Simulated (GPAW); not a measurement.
Entries from a set of simulations; values are calculated unless marked as measured.

**STM contrast on a 7-layer slab of K(110)**

The cell holds 7 atoms: 7 K. Cell: a = 4.529 Å, b = 4.529 Å, c = 36.189 Å, α = 90.0°, β = 90.0°, γ = 70.5°. Vacuum lies along c.

```xyz
7
Lattice="3.6982 -2.6150 0.0000 3.6982 2.6150 0.0000 0.0000 0.0000 36.1890" Properties=species:S:1:pos:R:3
K     0.0000    0.0000    7.0000
K     3.6982    0.0000   10.6982
K     0.0000    0.0000   14.3963
K     3.6982    0.0000   18.0945
K     0.0000    0.0000   21.7927
K     3.6982    0.0000   25.4908
K     0.0000    0.0000   29.1890
```

- method: GPAW, PAW setups; slab in vacuum (and 1 further level or step)
- program: GPAW 26.7.0
- settings of one run: mode pw, cutoff 400 eV, PBE, k mesh (8, 8), fermi-dirac smearing, smearing width 0.1 eV, nbands 160, dipole on, probe 4.8 Å, height 4 Å, STM (-0.5, 0.5) V
- cost: 3 runs, 14 min in all on 1 thread of AMD EPYC 7R13 (Zen 3), shared host (the runs of this entry)
- notes: The images are of Tersoff-Hamann type: an s-wave tip, no tip-sample forces, heights closer than in a microscope. The in-plane lattice was kept as typed, which isn’t the functional’s own and leaves some strain; spin-orbit coupling and temperature are left out.
- work function, both faces: 2.39 eV
- dipole along the normal: 6.0e-5 e Å, near the numerical noise
- corrugation at -0.5 V: 0.0220 Å
- corrugation at 0.5 V: 0.0247 Å

In GPAW's constant-current maps the tip height varies by under 0.05 Å at every bias shown (0.025 Å at most), which is near the numerical ripple of the maps: an s-wave tip would see an almost flat surface. Negative sample bias images filled states, positive bias empty ones. The measured value for polycrystalline K, which weights the faces of low work function, is 2.29 eV (as compiled in "Anisotropic work function of elemental crystals", 2019, arxiv:1902.07811); the relaxed upper face lies 0.096 eV over it with PBE. Measured work functions scatter by a tenth of an eV or more between methods.

[Logs are printed without paths, hosts, clocks, repeated set-up lines and the standing remarks that a program may print on its own settings, such as how far it seeks lower states.]

[Hosts, paths, dates, database ids (printed as entryN), source tags and the programs' standing remarks are cut or masked in the printed files.]
